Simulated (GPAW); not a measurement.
CsGeBr3 (Pm-3m), treated twice.

Symmetry: Pm-3m, No. 221, cubic system. The conventional cell has a = 5.533 Å, b = 5.533 Å, c = 5.533 Å, α = 90.00°, β = 90.00°, γ = 90.00°. Nearest to Cs lie 12 Br at 3.91 Å. Ge has 6 Br at 2.77 Å nearest. Nearest to Br lie 2 Ge at 2.77 Å and 4 Cs at 3.91 Å. Farther neighbours and most contacts between anions are not listed.

```
Cs Ge Br
1.0
     5.53333    0.00000    0.00000
     0.00000    5.53333    0.00000
     0.00000    0.00000    5.53333
Cs Ge Br
1 1 3
Direct
  0.00000 0.00000 0.00000
  0.50000 0.50000 0.50000
  0.50000 0.50000 0.00000
  0.50000 0.00000 0.50000
  0.00000 0.50000 0.50000
```

The cell and positions are those that the Materials Project relaxed with its own functionals (PBE, PBE+U or r2SCAN), kept fixed. Spin-orbit coupling is left out unless a run names it.

The first (GPAW, G0W0 on LDA, PAW, 2×2×2 mesh, 265 bands, screening to 78 eV, Godby-Needs plasmon pole) moved the gap on the mesh from 0.52 eV to 1.22 eV.

**Question.** What gap does the second give (GPAW, one-shot HSE06 on LDA, PAW, 2×2×2 mesh, static)?

1.39 eV, that is +0.17 eV from the first. A hybrid holds a fixed share of exchange, and no screening is computed.

The 2×2×2 mesh is coarse for this cell, which bears on the long-range parts of exchange and screening.

Wall times in the study that this comes from, which may hold more runs than are used here (GPAW, CsGeBr3, 5 atoms, cutoff 450 eV), all on 4 MPI ranks of Arm Neoverse V2, shared host:

| run | level | k-mesh | bands | screening cutoff | frequencies | wall time |
| --- | --- | --- | --- | --- | --- | --- |
| SCF | LDA | 4×4×4 | – | – | – | 7.4 s |
| states at fixed density | LDA | 2×2×2 | 580 | – | – | 46 s |
| G0W0 | LDA | 2×2×2 | 265 | 78 eV | plasmon pole | 24 s |
| hybrid levels | HSE06 on LDA | 2×2×2 | – | – | – | 2.9 s |

Each time is that of one step. Some steps read the files of earlier runs, which need not all be listed here.

[Paths, hosts, dates, memory and timing lines, banners, echoed tables and standing remarks are left out of the program output.]

[Logs are printed without paths, hosts, clocks, repeated set-up lines and the standing remarks that a program may print on its own settings, such as how far it seeks lower states.]

[Runs of the session that timed out or met a known fault of the program may be left out.]

[Hosts, paths, dates, database ids (printed as entryN), source tags and the programs' standing remarks are cut or masked in the printed files.]
